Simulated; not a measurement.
# Te_Si in Si (Fd-3m), charge +1, part 2 of 2

How does the lattice of Si (Fd-3m) respond to Te_Si at charge +1, and which states lie at the filling edge? The model is a cell of 64 host atoms with 1 Si taken out and 1 Te put in.

Plane-wave PAW DFT, PBE; relaxation and single points of a defect supercell at fixed charge in a uniform background.

So far: The structure; Geometry, PBE.

## Step 3: Levels and charges at this geometry

Level of this step: plane-wave PAW DFT, PBE; single point of a charged defect supercell on the structure relaxed with PBE.

The relaxed structure is kept and the sampling changed to a 2×2×2 shifted mesh. This run also reports how far each state near the gap is spread, and the spin density at the nuclei.

The sampling is now a 2×2×2 shifted mesh.

Contents of qp1_M1.point/input.yaml:

```yaml
crystal:
  checkpoint: "../qp1_M1.relax_smeared.run"
  host: checkpoint
total_charge: 1
basis:
  ecutwfc: 420
  xc_grid: 2
hamiltonian:
  xc: pbe
kpoints:
  mp_grid: { grid: [2, 2, 2], shift: [0.5, 0.5, 0.5] }
magnetization:
  spin_polarized: true
  initial_magnetization: 1
  spin_locking: { lock_magnetization: hard }
scf:
  occupations: { method: fermi_dirac, width: 0.01 }
  max_iter: 60
output:
  forces: true
  eigenvalues: true
  charged_corrections:
    epsilon: 12.98
    static_epsilon: 12.98
    defect_position: [0.5, 0.5, 0.5]
  eigenstates: { localisation: true }
  populations: true
  efg: {}
checkpoint:
  read: "../qp1_M1.relax_smeared.run"
  write: "../qp1_M1.point.run"
  compress: false
  write_wavefunctions: false
  write_every: 100000
```

Started as:

```console
$ dft run input.yaml --threads 4 --pin off --max-ram 9420MiB --backend cpu --events-out ev --progress --plain --runs-dir out
```

Numbers of over 12 decimals in the logs are rounded to 6 here.

Output:

```text
[...]
crystal.checkpoint: the structure is that of <dir>, a `relax` run, at its step 5: its result, under pbe at a charge of 1 e; 64 atoms read, 0 with a starting moment; crystal.structure_sha256 for this input is
Te: output.efg is read without spin–orbit coupling, which moves field gradients at and beside such atoms by some per cent and up to a factor of two; PAW files take it under magnetization.noncollinear and magnetization.spin_orbit
[...]
Crystal: 64 atoms, lattice volume = 1309.184 Å³
Basis set: ecut = 420 eV, 25677 PW (Γ), exchange–correlation on 150×150×150 points (8 copies of the dense FFT grid, shifted against one another)
Bands: 198, of which v1, the nominal top of the filled ones, is band 134 counted from 1 (133 counted from 0)
Symmetry: 1 space group operations
[...]
k-points: 4 of 8 (time reversal used)
[...]
Stability of the state it starts from, as read at its close in the collinear treatment: not read negative (Ritz values of 1 − χ₀K, real part plus size of imaginary part, from 1.0 to 1.2, by its mixing steps under no symmetry); [...]
Starting moments: Σ|m| = 1 μB on 64 of 64 sites; this step starts from the density that it was given
[...]
iter 1 solved again at ethr=5.79e-5 eV; its pass at ethr=3.10e-3 eV (dr2=1.55e-1 eV) is discarded
[...]
SCF iter   7: F=-47040.848527 eV  HF=-47040.848527 eV  |F-HF|=1.66e-8  |Δ(HF+E_count)|=   4.90e-7  Δρ=4.50e-7 (↑4.09e-7 ↓4.50e-7)  dr2=1.53e-8  dr2_m=1.18e-10  M=1.000 μB ∫|m|=1.063 μB  ethr=3.75e-11  ⟨swp⟩=15.9  Hψ=9808  notcnv=0
SCF 1 converged in 7 iterations: F = -47040.848527 eV  dr2 = 1.53e-8
[...]
SCF converged after 7 iterations
[...]
Magnetization: 1.0000 μB (134.0000 up, 133.0000 down)
Absolute magnetization: 1.0623 μB (∫|ρ↑−ρ↓|, with the PAW one-centre terms)
[...]
Per-site moments (μB) at R_I (Å): [(0.00196322, 0.978325), (0.000899873, 0.974082), (0.000899483, 0.974072), [... 61 left out ...]
Free energy (F): -47040.848527 eV
[...]
Internal energy: -47040.848527 eV  (E = F + TS)
E sigma→0 (E₀):  -47040.848527 eV
Fermi energy:    6.758185 (↑ 6.899634, ↓ 6.334869) eV
[...]
--- Forces (eV/Å), atoms counted from 1 ---
  atom   1  Si    -0.00045259     0.00031355     0.00134021
  atom   2  Si     0.03335255    -0.00899117    -0.00889019
  [... 9 atoms left out ...]
  atom  12  Si    -0.01843948    -0.01888995    -0.06140655
  [... 3 atoms left out ...]
  atom  16  Si     0.10117419     0.10039499    -0.10196669
  [... 2 atoms left out ...]
  atom  19  Si    -0.01832574    -0.06131585    -0.01859476
  [... 3 atoms left out ...]
  atom  23  Si     0.10169555    -0.10184395     0.10071607
  [... 10 atoms left out ...]
  atom  34  Si    -0.06217628    -0.01810357    -0.01872188
  [... 3 atoms left out ...]
  atom  38  Si    -0.10212413     0.10177078     0.10183700
  [... 3 atoms left out ...]
  atom  42  Si     0.06068439    -0.01810356     0.01827367
  [... 1 atom left out ...]
  atom  44  Si     0.01924137    -0.01884699     0.06206041
  [... 12 atoms left out ...]
  atom  57  Te     0.00136680     0.00131475     0.00163041
  [... 3 atoms left out ...]
  atom  61  Si    -0.10176876    -0.10191142    -0.10248252
  [... 3 atoms left out ...]
  max |Σ_I F_I| component: 9.15e-7 eV/Å
--- PAW observables at the nuclei: V_zz in 10²¹ V/m², potentials from the cell's mean, atoms counted from 1 ---
  [... 22 lines on atoms farther from the defect left out ...]
  atom  12  Si V_zz =    +0.825560   η = 0.3133   by run symmetry: allowed
            electrostatic potential = -1358.366321 V   contact ρ = 12810.737998 e/Å³   contact ρ_s (e/Å³): all electrons +0.012299, valence +0.012625
  [... 6 lines on atoms farther from the defect left out ...]
  atom  16  Si V_zz =    +7.700964   η = 0.0004   by run symmetry: allowed
[...]
atom  19  Si V_zz =    +0.827499   η = 0.3110   by run symmetry: allowed
[...]
atom  23  Si V_zz =    +7.702776   η = 0.0004   by run symmetry: allowed
[...]
atom  34  Si V_zz =    +0.827671   η = 0.3119   by run symmetry: allowed
[...]
atom  38  Si V_zz =    +7.704787   η = 0.0001   by run symmetry: allowed
[...]
atom  42  Si V_zz =    +0.829195   η = 0.3092   by run symmetry: allowed
[...]
atom  44  Si V_zz =    +0.827220   η = 0.3093   by run symmetry: allowed
[...]
atom  57  Te V_zz =    +0.009455   η = 0.7464   by run symmetry: allowed
[...]
atom  61  Si V_zz =    +7.703632   η = 0.0001   by run symmetry: allowed
[...]
--- Charged-cell corrections in eV (Makov–Payne, q = +1.000 e, ε = 12.980) ---
[...]
E_corr1          = +0.143864  (monopole, q²α_M/2εL)
[...]
--- Band table (eV; the first three rows and the last of 8) ---
[...]
[... further k-points left out ...]
--- Löwdin populations: 64 sites ---
  site symbol       q [e]    m [muB]
     0     Si      3.9578     0.0072
     1     Si      3.9482     0.0039
  [... 9 atoms left out ...]
    11     Si      3.9523     0.0027
  [... 3 atoms left out ...]
    15     Si      3.9333     0.0992
  [... 2 atoms left out ...]
    18     Si      3.9523     0.0027
  [... 3 atoms left out ...]
    22     Si      3.9333     0.0993
  [... 10 atoms left out ...]
    33     Si      3.9523     0.0027
  [... 3 atoms left out ...]
    37     Si      3.9333     0.0994
  [... 3 atoms left out ...]
    41     Si      3.9523     0.0027
  [... 1 atom left out ...]
    43     Si      3.9524     0.0027
  [... 12 atoms left out ...]
    56     Te     15.6170     0.0569
  [... 3 atoms left out ...]
    60     Si      3.9333     0.0993
  [... 3 atoms left out ...]
  spilling = 0.009261 (of n_electrons = 267.000000)
```

Run time: 2.5 min. Hardware: 4 threads of Arm Neoverse V2, shared host; peak memory 5.2 GiB.

The column dr2 measures how far the density is from self-consistency, as an energy; F and HF (Harris–Foulkes) agree once it is small.

Under PBE at a 2×2×2 shifted mesh the largest force component on this structure is 0.10 eV/Å, so it isn't at rest in these settings.

From eigenstates.tsv, first k-point; energies on the run's zero. The participation number counts the atoms that a state is spread over, of 64; bands count from 0.

| spin | band | energy (eV) | occupation | participation | largest share on | share |
| --- | --- | --- | --- | --- | --- | --- |
| down | 127 | 5.071 | 1.00 | 61.6 | Si8 | 0.02 |
| down | 128 | 5.382 | 1.00 | 52.9 | Si1 | 0.04 |
| down | 129 | 5.382 | 1.00 | 52.9 | Si1 | 0.04 |
| down | 130 | 5.410 | 1.00 | 53.3 | Si9 | 0.03 |
| down | 131 | 5.853 | 1.00 | 63.0 | Si33 | 0.02 |
| down | 132 | 5.853 | 1.00 | 63.0 | Si9 | 0.02 |
| down | 133 | 6.810 | 0.00 | 34.2 | Si16 | 0.07 |
| down | 134 | 7.119 | 0.00 | 62.9 | Si16 | 0.02 |
| down | 135 | 7.119 | 0.00 | 62.9 | Si38 | 0.02 |
| down | 136 | 7.381 | 0.00 | 51.8 | Si61 | 0.05 |
| down | 137 | 7.481 | 0.00 | 58.2 | Si16 | 0.04 |
| up | 128 | 5.374 | 1.00 | 52.7 | Si1 | 0.04 |
| up | 129 | 5.374 | 1.00 | 52.7 | Si1 | 0.04 |
| up | 130 | 5.403 | 1.00 | 53.4 | Si9 | 0.03 |
| up | 131 | 5.845 | 1.00 | 63.0 | Si33 | 0.02 |
| up | 132 | 5.845 | 1.00 | 63.0 | Si9 | 0.02 |
| up | 133 | 6.706 | 1.00 | 30.7 | Si38 | 0.08 |
| up | 134 | 7.099 | 0.00 | 62.4 | Te57 | 0.03 |
| up | 135 | 7.100 | 0.00 | 62.4 | Te57 | 0.03 |
| up | 136 | 7.325 | 0.00 | 48.8 | Si61 | 0.07 |
| up | 137 | 7.439 | 0.00 | 55.2 | Si38 | 0.05 |
| up | 138 | 7.439 | 0.00 | 55.2 | Te57 | 0.04 |

Under PBE at the first k-point of a 2×2×2 shifted mesh, the highest filled state is spin up, spread over 31 of 64 atoms, and the lowest empty one, 0.10 eV above it, is spin down, spread over 34 of 64 atoms.

Löwdin populations of the atoms near the centre, and their excess over far atoms of the same element, which can also hold differences between inequivalent host sites (the log counts sites from 0):

```
atom  distance from the centre (Å)  electrons  excess
Te57                          0.00     15.617       -
Si16                          2.67      3.933  -0.018
Si38                          2.68      3.933  -0.018
Si23                          2.68      3.933  -0.018
Si61                          2.68      3.933  -0.018
Si12                          3.92      3.952   0.001
Si34                          3.92      3.952   0.001
Si42                          3.92      3.952   0.001
```

The atoms' spheres hold 0.28 of the 1 μB, none over 0.04 μB.

Isotropic hyperfine couplings from the contact spin densities (Fermi contact term with core polarisation, no dipolar part), the largest:

| atom | isotope | distance from the centre (Å) | contact spin density (e/Å³) | A (MHz) |
| --- | --- | --- | --- | --- |
| Te57 | 125Te | 0.00 | 12.9 | -2710.4 |
| Si17 | 29Si | 7.73 | 0.422 | -55.6 |
| Si33 | 29Si | 7.73 | 0.422 | -55.6 |
| Si9 | 29Si | 7.73 | 0.422 | -55.6 |
| Si38 | 29Si | 2.68 | 0.221 | -29.1 |
| Si61 | 29Si | 2.68 | 0.221 | -29.1 |
| Si16 | 29Si | 2.67 | 0.221 | -29.1 |
| Si23 | 29Si | 2.68 | 0.221 | -29.1 |
| Si49 | 29Si | 5.47 | 0.136 | -17.9 |
| Si25 | 29Si | 5.47 | 0.136 | -17.9 |

From the caveats of place-levels on the PBE run of this state at a 2×2×2 shifted mesh, each cut to its opening words:

- charge +1 (1 μB): how wide its charge is, is not read beside other atoms or cores, and a band state would take no correction

## Step 4: What came out

- charge: +1
- total moment: 1.00 μB, locked in the input
- energy gained in the first finished relaxation of this state as set up: 2.60 eV, from the randomly displaced start
- largest displacement from the ideal sites: 0.31 Å
- neighbours of Te57: Si 2.68, Si 2.68, Si 2.68, Si 2.68, Si 3.92, Si 3.92, Si 3.92, Si 3.92, Si 3.92, Si 3.92, Si 3.92, Si 3.92, Si 3.92, Si 3.92 Å
- move of Te57 off its site: 0.00 Å
- highest filled state at the first k-point: spin up, spread over 31 of 64 atoms
- lowest empty state at the first k-point: 0.10 eV above it, spin down, spread over 34 of 64 atoms

In words: At charge +1 the cell relaxes by 2.60 eV from its start (a figure that depends in part on that start) in its first finished relaxation; after the last one (PBE) atoms stand up to 0.31 Å from the ideal sites; at the first k-point the highest filled state is spread over 31 of 64 atoms and the lowest empty one lies 0.10 eV above it. place-levels (PBE) holds charge +1 at 1 μB, and puts (+1/0) at 0.49 eV above the valence top, with a gap of 0.61 eV. The energy fell by 2.601 eV from the randomly displaced start; against the sites as typed, Si38 ends farthest off, by 0.31 Å, once the mean shift is taken out. Against a neutral run at the same places, place-levels reads the difference in charge as wide (3.20 Å where it is widest against the cell, wide from 1.89 Å); the carrier so read can be that of either run. Under PBE the spin or a carrier reads as spread out; as far as it is, those hyperfine couplings shrink as the cell grows and aren't those of a centre alone. Limits: PBE makes the gap too small and tends to spread out bound carriers; spin–orbit coupling, which can matter with heavy atoms, is left out; force components of up to 0.10 eV/Å remain in a run at the final settings.

[Logs are printed without paths, hosts, clocks, repeated set-up lines and the standing remarks that a program may print on its own settings, such as how far it seeks lower states.]

[Hosts, paths, dates, database ids (printed as entryN), source tags and the programs' standing remarks are cut or masked in the printed files.]

[A defect's name tells the site on which it was built; relaxed atoms can leave that site.]

[For some hosts the program warned that the k-mesh of the response run may be too coarse for force constants and the static dielectric constant; such warnings are not shown here.]
